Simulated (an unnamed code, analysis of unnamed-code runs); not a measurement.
# P_i in KPF6 (R-3): configuration coordinates (+2/+1)

How strongly does a change of charge at P_i couple to the lattice of KPF6 (R-3)? We take a cell of 64 host atoms with 1 P put in, with the states relaxed beforehand.

Program: the unnamed code. Level of theory: plane-wave PAW DFT, PBEsol; two charge states of a defect supercell on the line between their minima, with what follows for optical transitions and capture. Results are calculated unless marked as measured.

Report form: the programs' logs are mostly left out.

## (1) The starting structure

The cell holds 65 atoms: 8 K, 9 P and 48 F. Its edges and angles: a = 9.659 Å, b = 9.659 Å, c = 9.659 Å, α = 98.2°, β = 98.2°, γ = 98.2°. It derives from KPF6 (space group R-3). Nearest the centre at fractional (0.475, 0.191, 0.326): P65 at 1.20 Å, F36 at 1.56 Å, F7 at 2.06 Å, F8 at 2.32 Å, F37 at 2.42 Å, P42 at 2.56 Å, F14 at 2.67 Å, K1 at 2.88 Å. The cell carries charge +1.

Screening for the image-charge correction: ε∞ = (1.89, 1.89, 1.92), ε0 = (7.50, 7.50, 5.15), from a response run on this crystal (DFPT, PBEsol) at that run's own cell.

The cell's shortest repeat is 9.7 Å.

## (2) Charge +1 at its own minimum

This point is the zero of the line: the relaxed structure of the state that holds the electron.

cc2.qp1.l0/input.yaml

```yaml
crystal:
  lattice:
    - [7.29980808, 4.21454616, 4.71586217]
    - [-7.29980808, 4.21454616, 4.71586217]
    - [0.0, -8.42909232, 4.71586217]
  atoms:
    - { symbol: K, position: [0.19212954616, 0.25596061181, 0.28896677786] }
    - { symbol: P, position: [0.00905559724, -0.02092796546, 0.00579546308] }
    - { symbol: F, position: [0.14330643705, 0.44896784702, 0.09920664539] }
    - { symbol: F, position: [0.09845886466, 0.14294624075, 0.49080165628] }
    - { symbol: F, position: [0.0157708764, 0.41740876294, 0.3555938486] }
    - { symbol: F, position: [0.43342811246, 0.36616003831, 0.0962491226] }
    - { symbol: F, position: [0.34609573304, 0.03163334197, 0.38932344057] }
    - { symbol: F, position: [0.42466381474, 0.07514606421, 0.0928156992] }
    - { symbol: K, position: [0.24797861877, 0.23233132554, 0.76807803623] }
    - { symbol: P, position: [-0.00725950449, 0.00489189645, 0.51648762828] }
    - { symbol: F, position: [0.11467828176, 0.46196879006, 0.59176313291] }
    - { symbol: F, position: [0.11824279963, 0.11374110041, 0.98088056876] }
    - { symbol: F, position: [0.0487369301, 0.3851845647, 0.86141842396] }
    - { symbol: F, position: [0.39768669704, 0.37329351569, 0.52345050286] }
    - { symbol: F, position: [0.38120275811, 0.0049300277, 0.85279761862] }
    - { symbol: F, position: [0.45358118192, 0.12172803007, 0.6194522614] }
    - { symbol: K, position: [0.24019081573, 0.74657689499, 0.25750898466] }
    - { symbol: P, position: [0.01166741889, 0.4882397943, -0.00497232077] }
    - { symbol: F, position: [0.13699223833, 0.92909777486, 0.10263802996] }
    - { symbol: F, position: [0.09435218915, 0.64649046703, 0.47015559895] }
    - { symbol: F, position: [0.03260050415, 0.90938900447, 0.38030244606] }
    - { symbol: F, position: [0.40241932806, 0.84046730618, -0.00029468742] }
    - { symbol: F, position: [0.36434218863, 0.55038459818, 0.39734557066] }
    - { symbol: F, position: [0.49392304279, 0.61517744063, 0.13591580352] }
    - { symbol: K, position: [0.22947533932, 0.74350933886, 0.74437080614] }
    - { symbol: P, position: [-0.01575971162, 0.51298805772, 0.49799711049] }
    - { symbol: F, position: [0.12322351915, 0.96352403468, 0.61866837231] }
    - { symbol: F, position: [0.11683706217, 0.62098902721, 0.96077131609] }
    - { symbol: F, position: [0.04005242409, 0.88285536535, 0.86543822609] }
    - { symbol: F, position: [0.39233656736, 0.87891905999, 0.5442726542] }
    - { symbol: F, position: [0.37237304765, 0.50192757942, 0.92270183567] }
    - { symbol: F, position: [0.42550521643, 0.6032131627, 0.64334422184] }
    - { symbol: K, position: [0.79907907719, 0.22774949037, 0.22452815735] }
    - { symbol: P, position: [0.50388020714, -0.02027688988, -0.02459951893] }
    - { symbol: F, position: [0.6687818956, 0.48701716478, 0.10773208273] }
    - { symbol: F, position: [0.58126972185, 0.13970275056, 0.43786022987] }
    - { symbol: F, position: [0.56342312949, 0.44345207319, 0.37958848131] }
    - { symbol: F, position: [0.90668310974, 0.3531701583, 0.02813118014] }
    - { symbol: F, position: [0.86273307822, 0.04758846569, 0.41281854515] }
    - { symbol: F, position: [0.97606585433, 0.07462045026, 0.14780867206] }
    - { symbol: K, position: [0.75282431348, 0.25481233879, 0.73662202082] }
    - { symbol: P, position: [0.48597608813, 0.00801181259, 0.49214686896] }
    - { symbol: F, position: [0.61838028142, 0.48942428302, 0.62447465562] }
    - { symbol: F, position: [0.60186757821, 0.12396984902, 0.95814294699] }
    - { symbol: F, position: [0.54686464818, 0.37516458763, 0.893431418] }
    - { symbol: F, position: [0.87556701604, 0.37816397075, 0.52361108859] }
    - { symbol: F, position: [0.87959504782, 0.03008635023, 0.91101404934] }
    - { symbol: F, position: [0.95300300618, 0.10200741696, 0.65186238256] }
    - { symbol: K, position: [0.75796217918, 0.76852429941, 0.26162691909] }
    - { symbol: P, position: [0.52659659051, 0.50385903932, 0.00937936229] }
    - { symbol: F, position: [0.62221998633, 0.96119484743, 0.10515213691] }
    - { symbol: F, position: [0.586170887, 0.66848970709, 0.49946921946] }
    - { symbol: F, position: [0.52086501956, 0.89789140125, 0.36291985342] }
    - { symbol: F, position: [0.89816824344, 0.84589574579, 0.03322798463] }
    - { symbol: F, position: [0.85559982329, 0.56377280286, 0.40271936155] }
    - { symbol: F, position: [0.97443435389, 0.58982766555, 0.12842310202] }
    - { symbol: K, position: [0.76681642453, 0.75513234015, 0.75165685182] }
    - { symbol: P, position: [0.4889915222, 0.52396467368, 0.51603314916] }
    - { symbol: F, position: [0.62737205091, 0.98692838543, 0.59356246839] }
    - { symbol: F, position: [0.60357030271, 0.62289873037, 0.93715644797] }
    - { symbol: F, position: [0.57242468479, 0.88700525439, 0.8609165158] }
    - { symbol: F, position: [0.88640347361, 0.86893144553, 0.54292331165] }
    - { symbol: F, position: [0.87915345706, 0.52547371427, 0.89133042284] }
    - { symbol: F, position: [0.95458780031, 0.60863895842, 0.63947558429] }
    - { symbol: P, position: [0.49446209682, 0.26469159946, 0.23750425702] }
  host:
    repeats: [2, 2, 2]
    atoms:
      - { symbol: K, position: [0.5, 0.5, 0.5] }
      - { symbol: P, position: [0.0, 0.0, 0.0] }
      # ... 6 more atoms of the perfect host
total_charge: 1
basis:
  ecutwfc: 420
  xc_grid: 2
hamiltonian:
  xc: pbesol
  pseudopotentials: { kind: paw, paw: { folder: soft_1 }, xc_functional: pbe }
kpoints:
  mp_grid: { grid: [1, 1, 1] }
scf:
  occupations: { method: fermi_dirac, width: 0.01 }
  max_iter: 80
output:
  forces: true
  charged_corrections:
    epsilon: [1.89, 1.89, 1.92]
    static_epsilon: [7.5, 7.5, 5.15]
    defect_position: [0.475497, 0.191254, 0.325764]
  eigenvalues: true
checkpoint:
  read: "../qp1.relax_smeared.run"
  write: "../cc2.qp1.l0.run"
  compress: false
  write_wavefunctions: false
  write_every: 100000
```

Command:

```
$ dft run input.yaml --threads 4 --pin off --max-ram 11304MiB --backend cpu --events-out ev --progress --plain --runs-dir out
```

Elapsed: 3.2 s, on 4 threads of Arm Neoverse V2, shared host; peak memory 1 GiB; 12 s of CPU time.

## (3) Single points along the line

To see how much energy the lattice takes up, both states are solved on one line of structures that joins their minima and runs past them.

Structures on the straight line R(λ) = R₀ + λ (R₁ − R₀), with the centre of mass held: λ = 0 is the minimum of charge +1, λ = 1 that of charge +2. Each run starts from a saved state.

One of them, charge +2, moment 1, at λ = -0.6:

The input cc2.qp2_M1.lm0.6/input.yaml repeats cc2.qp1.l0/input.yaml but for the atoms, which stand at λ = -0.6, and these sections:

```yaml
total_charge: 2
magnetization:
  spin_polarized: true
  initial_magnetization: 1
  spin_locking: { lock_magnetization: hard }
output:
  forces: true
  charged_corrections:
    epsilon: [1.89, 1.89, 1.92]
    static_epsilon: [7.5, 7.5, 5.15]
    defect_position: [0.475497, 0.191254, 0.325764]
checkpoint:
  read: "../qp2_M1.relax_smeared.run"
  write: "../cc2.qp2_M1.lm0.6.run"
  compress: false
  write_wavefunctions: false
  write_every: 100000
```

Wall time 20 s (4 threads); peak memory 1.7 GiB; 75 s of CPU time.

One of them, charge +1, at λ = -0.6:

The input cc2.qp1.lm0.6/input.yaml has the atoms of cc2.qp2_M1.lm0.6/input.yaml; these sections differ:

```yaml
total_charge: 1
checkpoint:
  read: "../qp1.relax_smeared.run"
  write: "../cc2.qp1.lm0.6.run"
  compress: false
  write_wavefunctions: false
  write_every: 100000
```

Left out against it: magnetization.

Run time: 9.4 s. Hardware: 4 threads; peak memory 1.1 GiB; 35 s of CPU time.

All points, each state counted from its own lowest energy (eV):

| λ | Q (amu½ Å) | charge +2, moment 1 | charge +1 |
| --- | --- | --- | --- |
| -0.6 | -15.603 | 104.0073 * | 103.9645 * |
| -0.3 | -7.802 | 7.9482 * | 7.1972 |
| 0 | 0.000 | 0.9773 | 0.0000 |
| 0.33 | 8.582 | 2.0647 | 1.8811 |
| 0.67 | 17.423 | 1.6513 | 2.7178 |
| 1 | 26.005 | 0.0000 | 1.7832 |
| 1.3 | 33.807 | 3.5014 | 5.3363 * |
| 1.6 | 41.608 | 17.8370 | 18.7237 |

A star marks a point that may lie on another electronic state: levels at the Fermi energy are partly filled, the spin density has changed much against the state's minimum, or the energy drops under the curve of the other points.

The 16 points took 3.4 min together, 9.6 s each at the median.

## (4) Configuration-coordinate diagram

Each curve is fitted by a parabola E = ½ Ω² Q² through its own minimum; ħΩ is the phonon energy of the one effective mode and S = relaxation energy / ħΩ its Huang–Rhys factor.

Starred points are left out of the fits.

ΔQ = 26.005 amu½ Å, ΔR = 5.647 Å, so the mode's mass is 21.2 amu. Point groups read at 0.1 Å tolerance: 1 (lower state), 1 (upper state).

| state | ħΩ (meV) | relaxation energy (eV) | S | largest miss of the parabola (meV) |
| --- | --- | --- | --- | --- |
| charge +2, moment 1 | 9.0 | 0.977 | 108.79 | 15486.7 |
| charge +1 | 9.1 | 1.783 | 196.51 | 6597.8 |

The fit is rough: for the upper state it misses by up to 15487 meV, the two points next to the minimum give ħΩ = 18 meV, and relaxation energy and ΔQ alone give 3 meV; for the lower state it misses by up to 6598 meV, the two points next to the minimum give ħΩ = 23 meV, and relaxation energy and ΔQ alone give 5 meV.

Move from the lower to the upper state's minimum by atom:

| atom | x (Å) | y (Å) | z (Å) | size |
| --- | --- | --- | --- | --- |
| F53 | 0.94 | -1.11 | 0.76 | 1.64 |
| F59 | -0.11 | -1.26 | 0.42 | 1.34 |
| F36 | 0.93 | -0.77 | 0.55 | 1.33 |
| F8 | -0.68 | -0.88 | 0.65 | 1.28 |
| P65 | 0.51 | -1.14 | 0.28 | 1.28 |
| F7 | 1.14 | 0.07 | 0.22 | 1.16 |
| F37 | -0.05 | -0.17 | -0.99 | 1.01 |
| F40 | -0.61 | 0.79 | -0.06 | 1.00 |
| F52 | 0.92 | 0.04 | -0.33 | 0.97 |
| F22 | -0.42 | -0.68 | 0.44 | 0.91 |
| F61 | 0.32 | -0.83 | -0.06 | 0.89 |
| K1 | -0.25 | 0.83 | -0.16 | 0.88 |

## (5) Orbitals for the electron–phonon coupling

The coupling needs overlaps of orbitals at neighbouring structures, which the program takes from norm-conserving runs with a tight threshold. They are made at the minimum of charge +1, the less charged state, and at four steps along the line, two short and two twice as long. The cutoff is set under the files' recommended 1143 eV to save time; its effect on the coupling is not tested here.

The input cc2.nc0/input.yaml has the atoms of cc2.qp1.l0/input.yaml; these sections differ:

```yaml
crystal:
  symmetry: { detect: false }
basis:
  xc_grid: 2
  ecutwfc: 820
hamiltonian:
  xc: pbesol
  pseudopotentials: { kind: nc }
scf:
  occupations: { method: fermi_dirac, width: 0.01 }
  max_iter: 120
  lower_state_search: "off"
  n_extra_bands: 77
  convergence: { dr2_threshold: "1.0e-12 eV" }
output:
  orbitals: { bands: [v30, c30], seedname: "../cc2.nc0" }
  eigenstates: { localisation: true }
checkpoint:
  write: "../cc2.nc0.run"
  compress: false
  write_wavefunctions: true
  write_every: 100000
```

Left out against it: crystal.host.

It took 30 s on 4 threads; peak memory 2.1 GiB; 1.9 min of CPU time.

Levels next to the filling edge (bands from 0):

| spin | band | energy (eV) | occupation | spread over (atoms) |
| --- | --- | --- | --- | --- |
| both | 220 | 0.615 | 2.00 | 20.6 |
| both | 221 | 0.629 | 2.00 | 9.4 |
| both | 222 | 0.703 | 2.00 | 9.2 |
| both | 223 | 0.726 | 2.00 | 14.1 |
| both | 224 | 0.806 | 2.00 | 8.6 |
| both | 225 | 4.740 | 2.00 | 2.0 |
| both | 226 | 6.944 | 0.00 | 3.6 |
| both | 227 | 7.211 | 0.00 | 3.4 |
| both | 228 | 8.162 | 0.00 | 59.6 |
| both | 229 | 9.071 | 0.00 | 9.7 |
| both | 230 | 9.580 | 0.00 | 13.4 |

The displaced runs:

| Q (amu½ Å) | outcome | energy less the first (meV) | time |
| --- | --- | --- | --- |
| -0.3796 | converged | 9.12 | 25 s |
| -0.1898 | converged | 2.62 | 26 s |
| 0.1898 | converged | 1.07 | 26 s |
| 0.3796 | converged | 5.65 | 25 s |

## (6) The coupling

The slope of the matrix element between the defect level and the band-edge states, along the line, is the coupling that drives capture.

cc2.yaml

```yaml
reference: cc2.nc0.orbitals
displaced: [cc2.nc1.orbitals, cc2.nc2.orbitals, cc2.nc3.orbitals, cc2.nc4.orbitals]
states: [v8, c8]
```

Command:

```
$ dft overlap-orbitals cc2.yaml
```

The job ended after 0.2 s (4 threads).

W = d⟨defect|H|band⟩/dQ in eV amu⁻½ Å⁻¹, root mean square over the states named: the first spread-out states under and over the defect level, with partners within 0.06 eV, five at most; they need not be the host's band edges:

| carrier | spin | defect level | edge states | \|W\| | \|W\| with the projectors' correction | fit error | slope of the defect level (same unit) |
| --- | --- | --- | --- | --- | --- | --- | --- |
| hole | both | v1 | v2 | 0.00216 | 9.3e-4 | 9.5e-6 | 0.034 |
| electron | both | v1 | c3 | 0.0134 | 0.0133 | 1.6e-6 | 0.034 |

The largest couplings of the defect level to single states of the window: c4 (+4.33 eV) 0.049, c3 (+3.42 eV) 0.013, c8 (+5.16 eV) 0.013, c6 (+5.00 eV) 0.011, v7 (-4.14 eV) 0.0084.

## (7) Outcome

```yaml
delta_q: 26.01 amu½ Å
relaxation_energy_of_charge_plus_2: 0.98 eV
relaxation_energy_of_charge_plus_1: 1.78 eV
effective_phonon_of_charge_plus_1: 9 meV
huang_rhys_factor_of_charge_plus_1: 196.5
coupling_to_the_filled_band_states_v2: 9.3e-4 eV amu⁻½ Å⁻¹
coupling_to_the_empty_band_states_c3: 0.013 eV amu⁻½ Å⁻¹
```

What this shows: A change of charge +2/+1 moves the atoms by ΔQ = 26.01 amu½ Å and the cell's lattice takes up 0.98 eV (charge +2) and 1.78 eV (charge +1). From the lower to the upper state's minimum the largest moves are 1.16 to 1.64 Å, by 5 F and 1 P atoms, 1.2 to 3.7 Å from the defect's centre. One parabola misses the points of the upper and lower curves by much, through anharmonicity or a point on another state, so phonon energy and S are rough. The coupling for the hole is under 0.004 along this line; modes off the line weren't tested. No rate is shown for this coupling. Ions beyond the cell can't answer the change of charge, so relaxation energies and S on the line, which come from uncorrected cell energies, are too small in ionic hosts, in small cells by a factor that can pass two. The runs told in this session's steps took 5.6 min of wall time together, on 4 threads. What this leaves open: sampling at the zone centre alone can move energies of charged and open-shell states by tenths of an eV or more in cells of this size; PBEsol makes the gap too small and tends to spread out bound carriers.

[Logs are printed without paths, hosts, clocks, repeated set-up lines and the standing remarks that a program may print on its own settings, such as how far it seeks lower states.]

[Hosts, paths, dates, database ids (printed as entryN), source tags and the programs' standing remarks are cut or masked in the printed files.]

[For some hosts the program warned that the k-mesh of the response run may be too coarse for force constants and the static dielectric constant; such warnings are not shown here.]
